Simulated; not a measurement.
Planning a run of the program on ZnGeP2 (I-42d). The input:

```yaml
crystal:
  lattice:
    - [-2.73, 2.73, 5.38]
    - [2.73, -2.73, 5.38]
    - [2.73, 2.73, -5.38]
  atoms:
    - { symbol: Zn, position: [0.0, 0.0, 0.0] }
    - { symbol: Zn, position: [0.75, 0.25, 0.5] }
    - { symbol: Ge, position: [0.5, 0.5, 0.0] }
    - { symbol: Ge, position: [0.25, 0.75, 0.5] }
    - { symbol: P, position: [0.375, 0.3778258651, 0.5028258651] }
    - { symbol: P, position: [0.6221741349, 0.125, 0.9971741349] }
    - { symbol: P, position: [0.875, 0.8721741349, 0.4971741349] }
    - { symbol: P, position: [0.1278258651, 0.625, 0.0028258651] }
kpoints:
  mp_grid: { grid: [4, 4, 4] }
hamiltonian:
  xc: { exchange: pbe, correlation: pbe, exx: { coeff: 0.05 } }
  pseudopotentials: { kind: paw, paw: { folder: soft_1 } }
scf:
  occupations: { method: fixed }
gw:
  n_empty_bands: 669
  ecut_chi: 150.0
  qp_bands: [v2, c2]
  qp_kpoints: band_edges
  screening: { model: contour_deformation }
```

The database entry behind the starting cell differs from later determinations by our own check (c about 0.5 % long), so it need not match the best structure at ambient conditions.

```sh
dft run input.yaml --threads 3 --pin off --max-ram 92160MiB --backend cuda --events-out ev --progress --plain --runs-dir out --devices 1 --max-vram 13GiB
```

Estimate wall time and host memory on 1 × NVIDIA H100 80GB HBM3 (shared by 6 runs) with 3 threads of AMD EPYC 7R13 (Zen 3), shared host.

It took 2.1 min; on shared hardware allow 64 s to 4.3 min. Peak host memory was 2.9 GiB. The sizes that set the cost: 3081 plane waves a state, 13 irreducible k points, 705 bands summed, 679 plane waves in the screening and 13 SCF cycles.

The screening grows as filled bands × empty bands × pairs of k points, times the square of the screening basis for the matrix.

[Paths, hosts, dates, memory and timing lines, banners, echoed tables and standing remarks are left out of the program output.]

[Logs are printed without paths, hosts, clocks, repeated set-up lines and the standing remarks that a program may print on its own settings, such as how far it seeks lower states.]

[Runs of the session that timed out or met a known fault of the program may be left out.]

[Cells called generated may have been cut or substituted from an entry of the Crystallography Open Database or the Materials Project.]

[Hosts, paths, dates, database ids (printed as entryN), source tags and the programs' standing remarks are cut or masked in the printed files.]
